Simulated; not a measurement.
# The substitutional impurity Pt_B in BP (F-43m) at charge −1, part 2 of 2

Wanted: the geometry of Pt_B at charge −1 in BP (F-43m), and the states that it brings. We take a cell of 54 host atoms with 1 B taken out and 1 Pt put in.

Plane-wave PAW DFT, r2SCAN; relaxation and single points of a defect supercell at fixed charge in a uniform background.

So far: Starting point; Relaxing the atoms, r2SCAN.

### 3. Single point on the relaxed structure

Level of this step: plane-wave PAW DFT, r2SCAN; single point of a charged defect supercell on the structure relaxed with r2SCAN; PAW set soft_1.

This run also reports how far each state near the gap is spread, and the spin density at the nuclei.

The input, qm1_M2.point/input.yaml:

```yaml
crystal:
  checkpoint: "../qm1_M2.relax.run"
  host: checkpoint
total_charge: -1
basis:
  ecutwfc: 500
  xc_grid: 2
hamiltonian:
  xc: r2scan
  pseudopotentials: { kind: paw, paw: { folder: soft_1 } }
kpoints:
  mp_grid: { grid: [2, 2, 2], shift: [0.5, 0.5, 0.5] }
magnetization:
  spin_polarized: true
  initial_magnetization: 2
  spin_locking: { lock_magnetization: hard }
scf:
  occupations: { method: fixed }
  max_iter: 80
output:
  forces: true
  eigenvalues: true
  charged_corrections:
    epsilon: 9.31
    static_epsilon: 9.42
    defect_position: [0.666667, 0.333333, 0.666667]
  eigenstates: { localisation: true }
  populations: true
  efg: {}
checkpoint:
  read: "../qm1_M2.relax.run"
  write: "../qm1_M2.point.run"
  compress: false
  write_wavefunctions: false
  write_every: 100000
```

Started as:

```sh
$ dft run input.yaml --threads 4 --pin off --max-ram 7536MiB --backend cpu --events-out ev --progress --plain --runs-dir out
```

Numbers of over 12 decimals in the logs are rounded to 6 here.

What it wrote:

```text
[...]
crystal.checkpoint: the structure is that of <dir>, a `relax` run, at its step 6: its result, under r2scan at a charge of -1 e; 54 atoms read, 0 with a starting moment; crystal.structure_sha256 for this input is
Pt: output.efg is read without spin–orbit coupling, which moves field gradients at and beside such atoms by some per cent and up to a factor of two; PAW files take it under magnetization.noncollinear and magnetization.spin_orbit
[...]
Crystal: 54 atoms, lattice volume = 630.129 Å³
Basis set: ecut = 500 eV, 16049 PW (Γ), exchange–correlation on 144×144×144 points (8 copies of the dense FFT grid, shifted against one another)
Bands: 171, of which v1, the nominal top of the filled ones, is band 116 counted from 1 (115 counted from 0)
Symmetry: 1 space group operations
[...]
k-points: 4 of 8 (time reversal used)
[...]
Stability of the state it starts from, as read at its close in the collinear treatment: not read, because the mixer in use, unlike msr1, does not test its closes by its own steps (another_mixer); its run was given moments
Starting moments: Σ|m| = 2 μB on 54 of 54 sites; this step starts from the density that it was given
[...]
SCF iter   1: F=—  HF=-37117.868145 eV  |F-HF|=—  |Δ(HF+E_count)|=         —  Δρ=5.56e-7 (↑5.56e-7 ↓5.56e-7)  dr2=5.68e-9  dr2_τ=5.28e-11  dr2_m=1.32e-12  M=2.000 μB ∫|m|=2.059 μB  β_m=1.20  ethr=7.77e-12  ⟨swp⟩=3.4  Hψ=3238  notcnv=0
[...]
SCF iter   2: F=-37117.868145 eV  HF=-37117.868145 eV  |F-HF|=1.54e-9  |Δ(HF+E_count)|=   1.14e-9  Δρ=4.22e-7 (↑4.22e-7 ↓4.21e-7)  dr2=3.33e-9  dr2_τ=2.90e-11  dr2_m=1.14e-13  M=2.000 μB ∫|m|=2.059 μB  ethr=2.45e-12  ⟨swp⟩=2.0  Hψ=2328  notcnv=0
SCF 1 converged in 2 iterations: F = -37117.868145 eV  dr2 = 3.33e-9
[...]
this state was not tested for a lower state beside it, because the mixer in use, unlike msr1, does not test its closes by its own steps (another_mixer; see scf.mixing.algorithm and scf.lower_state_search)
SCF converged after 2 iterations
Magnetization: 2.0000 μB (117.0000 up, 115.0000 down)
Absolute magnetization: 2.0597 μB (∫|ρ↑−ρ↓|, with the PAW one-centre terms)
[...]
Per-site moments (μB) at R_I (Å): [(9.845136207829153e-5, 0.810294), (0.015616, 0.794618), (-0.000310567, 0.810379), [... 51 left out ...]
Free energy (F): -37117.868145 eV
[...]
Internal energy: -37117.868145 eV  (E = F + TS)
E sigma→0 (E₀):  -37117.868145 eV
Fermi energy:    11.080814 (↑ 11.084179, ↓ 10.932265) eV
[...]
--- Forces (eV/Å), atoms counted from 1 ---
  atom   1  B     -0.00067667    -0.00004471    -0.00042345
  atom   2  P     -0.00111557     0.00011120     0.00127106
  [... 19 atoms left out ...]
  atom  22  P     -0.00511238    -0.00448712    -0.00633051
  [... 1 atom left out ...]
  atom  24  P     -0.00103495    -0.00155734     0.00193857
  atom  25  B      0.00036427     0.00265582    -0.00138844
  [... 2 atoms left out ...]
  atom  28  P      0.00171961     0.00180024    -0.00120833
  atom  29  B     -0.00254589     0.00159599     0.00002397
  [... 10 atoms left out ...]
  atom  40  P     -0.00045001     0.00135682    -0.00034505
  atom  41  B      0.00096481    -0.00296606    -0.00026725
  [... 1 atom left out ...]
  atom  43  B      0.00078066     0.00028470    -0.00170621
  [... 1 atom left out ...]
  atom  45  B     -0.00031224     0.00079646    -0.00221867
  [... 1 atom left out ...]
  atom  47  Pt     0.00410141     0.00135285     0.00638196
  [... 7 atoms left out ...]
  max |Σ_I F_I| component: 2.14e-3 eV/Å
--- PAW observables at the nuclei: V_zz in 10²¹ V/m², potentials from the cell's mean, atoms counted from 1 ---
  [... 42 lines on atoms farther from the defect left out ...]
  atom  22  P  V_zz =    -1.795050   η = 0.0020   by run symmetry: allowed
            electrostatic potential = -1496.262664 V   contact ρ = 16083.443598 e/Å³   contact ρ_s (e/Å³): all electrons +0.616941, valence +0.562100
  [... 2 lines on atoms farther from the defect left out ...]
  atom  24  P  V_zz =    -2.510013   η = 0.1317   by run symmetry: allowed
[...]
atom  25  B  V_zz =    -0.238797   η = 0.8595   by run symmetry: allowed
[...]
atom  28  P  V_zz =    -2.498660   η = 0.1336   by run symmetry: allowed
[...]
atom  29  B  V_zz =    -0.282041   η = 0.5767   by run symmetry: allowed
[...]
atom  40  P  V_zz =    -2.501940   η = 0.1321   by run symmetry: allowed
[...]
atom  41  B  V_zz =    -0.281833   η = 0.5768   by run symmetry: allowed
[...]
atom  43  B  V_zz =    -0.221653   η = 0.7038   by run symmetry: allowed
[...]
atom  45  B  V_zz =    -0.282717   η = 0.5762   by run symmetry: allowed
[...]
atom  47  Pt V_zz =    +7.665345   η = 0.0166   by run symmetry: allowed
[...]
--- Charged-cell corrections in eV (Makov–Payne, q = -1.000 e, ε = 9.310 of the electrons, 9.420 with the ions) ---
[...]
E_corr1          = +0.260537  (monopole, q²α_M/2εL)
  F Makov-Payne    = n/a  (the rows are of the electrons' constant alone; dft place-levels tells what screens the charge)
[...]
--- Band table (eV; the first three rows and the last of 8) ---
[...]
[... further k-points left out ...]
--- Löwdin populations: 54 sites ---
  site symbol       q [e]    m [muB]
     0      B      3.6444     0.0008
     1      P      4.2867     0.0213
  [... 19 atoms left out ...]
    21      P      4.5090     0.2759
  [... 1 atom left out ...]
    23      P      4.5317     0.2405
    24      B      3.6731     0.0185
  [... 2 atoms left out ...]
    27      P      4.5315     0.2407
    28      B      3.6713     0.0149
  [... 10 atoms left out ...]
    39      P      4.5315     0.2407
    40      B      3.6713     0.0149
  [... 1 atom left out ...]
    42      B      3.6719     0.0145
  [... 1 atom left out ...]
    44      B      3.6714     0.0150
  [... 1 atom left out ...]
    46     Pt     17.6245     0.3549
  [... 7 atoms left out ...]
  spilling = 0.009390 (of n_electrons = 232.000000)
```

Run time: 49 s. Hardware: 4 threads of Arm Neoverse V2, shared host; peak memory 3.1 GiB; 3.2 min of CPU time.

From eigenstates.tsv, first k-point; energies on the run's zero. The participation number counts the atoms that a state is spread over, of 54; bands count from 0.

```
spin  band  energy (eV)  occupation  participation  largest share on  share
down   109        8.420        1.00           43.6               P22   0.04
down   110        8.420        1.00           43.5               B45   0.05
down   111        8.456        1.00           47.6               B21   0.03
down   112        9.140        1.00           46.1               B23   0.03
down   113        9.140        1.00           46.1                B1   0.03
down   114       10.932        1.00            9.6              Pt47   0.24
down   115       11.442        0.00           24.5              Pt47   0.12
down   116       11.443        0.00           24.7              Pt47   0.12
down   117       11.593        0.00           50.3               P14   0.03
down   118       11.676        0.00           28.7              Pt47   0.11
down   119       11.677        0.00           28.4              Pt47   0.11
  up   111        8.413        1.00           45.8               B21   0.03
  up   112        9.094        1.00           45.1               B23   0.03
  up   113        9.094        1.00           45.1                B1   0.03
  up   114       10.463        1.00            9.0              Pt47   0.24
  up   115       11.083        1.00           11.0              Pt47   0.21
  up   116       11.084        1.00           10.9              Pt47   0.21
  up   117       11.547        0.00           50.9               P14   0.03
  up   118       11.574        0.00           51.8               P16   0.03
  up   119       11.574        0.00           51.8                P2   0.03
  up   120       11.810        0.00           45.5               P42   0.03
  up   121       11.810        0.00           45.5               P46   0.03
```

Under r2SCAN at the first k-point of a 2×2×2 shifted mesh, the highest filled state is spin up, spread over 11 of 54 atoms, and the lowest empty one, 0.36 eV above it, is spin down, spread over 24 of 54 atoms.

Löwdin populations of the atoms near the centre, and their excess over far atoms of the same element, which can also hold differences between inequivalent host sites (the log counts sites from 0):

```csv
atom,distance from the centre (Å),electrons,excess
Pt47,0.03,17.625,-
P22,2.17,4.509,0.208
P24,2.20,4.532,0.231
P28,2.20,4.531,0.230
P40,2.21,4.532,0.230
B29,3.23,3.671,0.027
B41,3.23,3.671,0.027
B45,3.23,3.671,0.027
```

The largest moments in the atoms' spheres: Pt47 0.26, P22 0.07, P28 0.07, P40 0.07, P24 0.07, P34 0.02 μB.

Contact couplings A = (2/3) μ0 ge μB gN μN ρs / (2S h), for each element's most abundant magnetic isotope:

```
atom  isotope  distance from the centre (Å)  contact spin density (e/Å³)  A (MHz)
Pt47    195Pt                          0.03                        -3.95   -285.7
 P22      31P                          2.17                        0.617     82.8
 P28      31P                          2.20                        0.419     56.2
 P40      31P                          2.21                        0.418     56.1
 P24      31P                          2.20                        0.417     55.9
 P34      31P                          4.94                        0.383     51.3
  P4      31P                          4.93                        0.382     51.3
 P20      31P                          4.94                        0.382     51.2
 P16      31P                          4.94                        0.155     20.8
 P32      31P                          4.94                        0.154     20.7
```

From the caveats of place-levels on the r2SCAN run of this state at a 2×2×2 shifted mesh, each cut to its opening words:

- charge −1 (2 μB): it parts from the run at its places by a charge that spreads by about 1.7 Å along one vector (1.4 Å or more is wide), by its potential at epsilon 9.31, taken [...]
- charge −1 (2 μB): its alignment with the host at atomic sites is doubtful: the mean over the far sites moves by +0.1600 eV from their farther parts to their nearer, more than [...]
- charge −1 (2 μB): flagged: stability check not made

### 4. Outcome

```json
{"charge": "−1", "total moment": "2.00 μB, locked in the input", "energy gained in the first finished relaxation of this state as set up": "5.88 eV, from the randomly displaced start", "largest displacement from the ideal sites": "0.24 Å", "neighbours of Pt47": "P 2.19, P 2.19, P 2.19, P 2.20, B 3.21, B 3.22, B 3.22, B 3.24, B 3.24, B 3.24, B 3.24, B 3.24, B 3.24, B 3.26 Å", "move of Pt47 off its site": "0.03 Å", "highest filled state at the first k-point": "spin up, spread over 11 of 54 atoms", "lowest empty state at the first k-point": "0.36 eV above it, spin down, spread over 24 of 54 atoms", "largest contact hyperfine coupling": "-286 MHz (195Pt, Pt47)"}
```

**Reading.** At charge −1 the cell relaxes by 5.88 eV from its start (a figure that depends in part on that start) in its first finished relaxation; after the last one (r2SCAN) atoms stand up to 0.24 Å from the ideal sites; at the first k-point the highest filled state is spread over 11 of 54 atoms and the lowest empty one lies 0.36 eV above it. place-levels (r2SCAN) holds charge −1 at 0 μB (lowest) and 2 μB (0.02 eV over the lowest), and puts (0/−1) at 1.39 eV above the valence top, with a gap of 1.41 eV. The energy fell by 5.877 eV from the randomly displaced start; against the sites as typed, P24 ends farthest off, by 0.24 Å, once the mean shift is taken out. What this leaves open: r2SCAN makes the gap too small and tends to spread out bound carriers; spin–orbit coupling, which can matter with heavy atoms, is left out.

[Logs are printed without paths, hosts, clocks, repeated set-up lines and the standing remarks that a program may print on its own settings, such as how far it seeks lower states.]

[Hosts, paths, dates, database ids (printed as entryN), source tags and the programs' standing remarks are cut or masked in the printed files.]

[A defect's name tells the site on which it was built; relaxed atoms can leave that site.]

[For some hosts the program warned that the k-mesh of the response run may be too coarse for force constants and the static dielectric constant; such warnings are not shown here.]
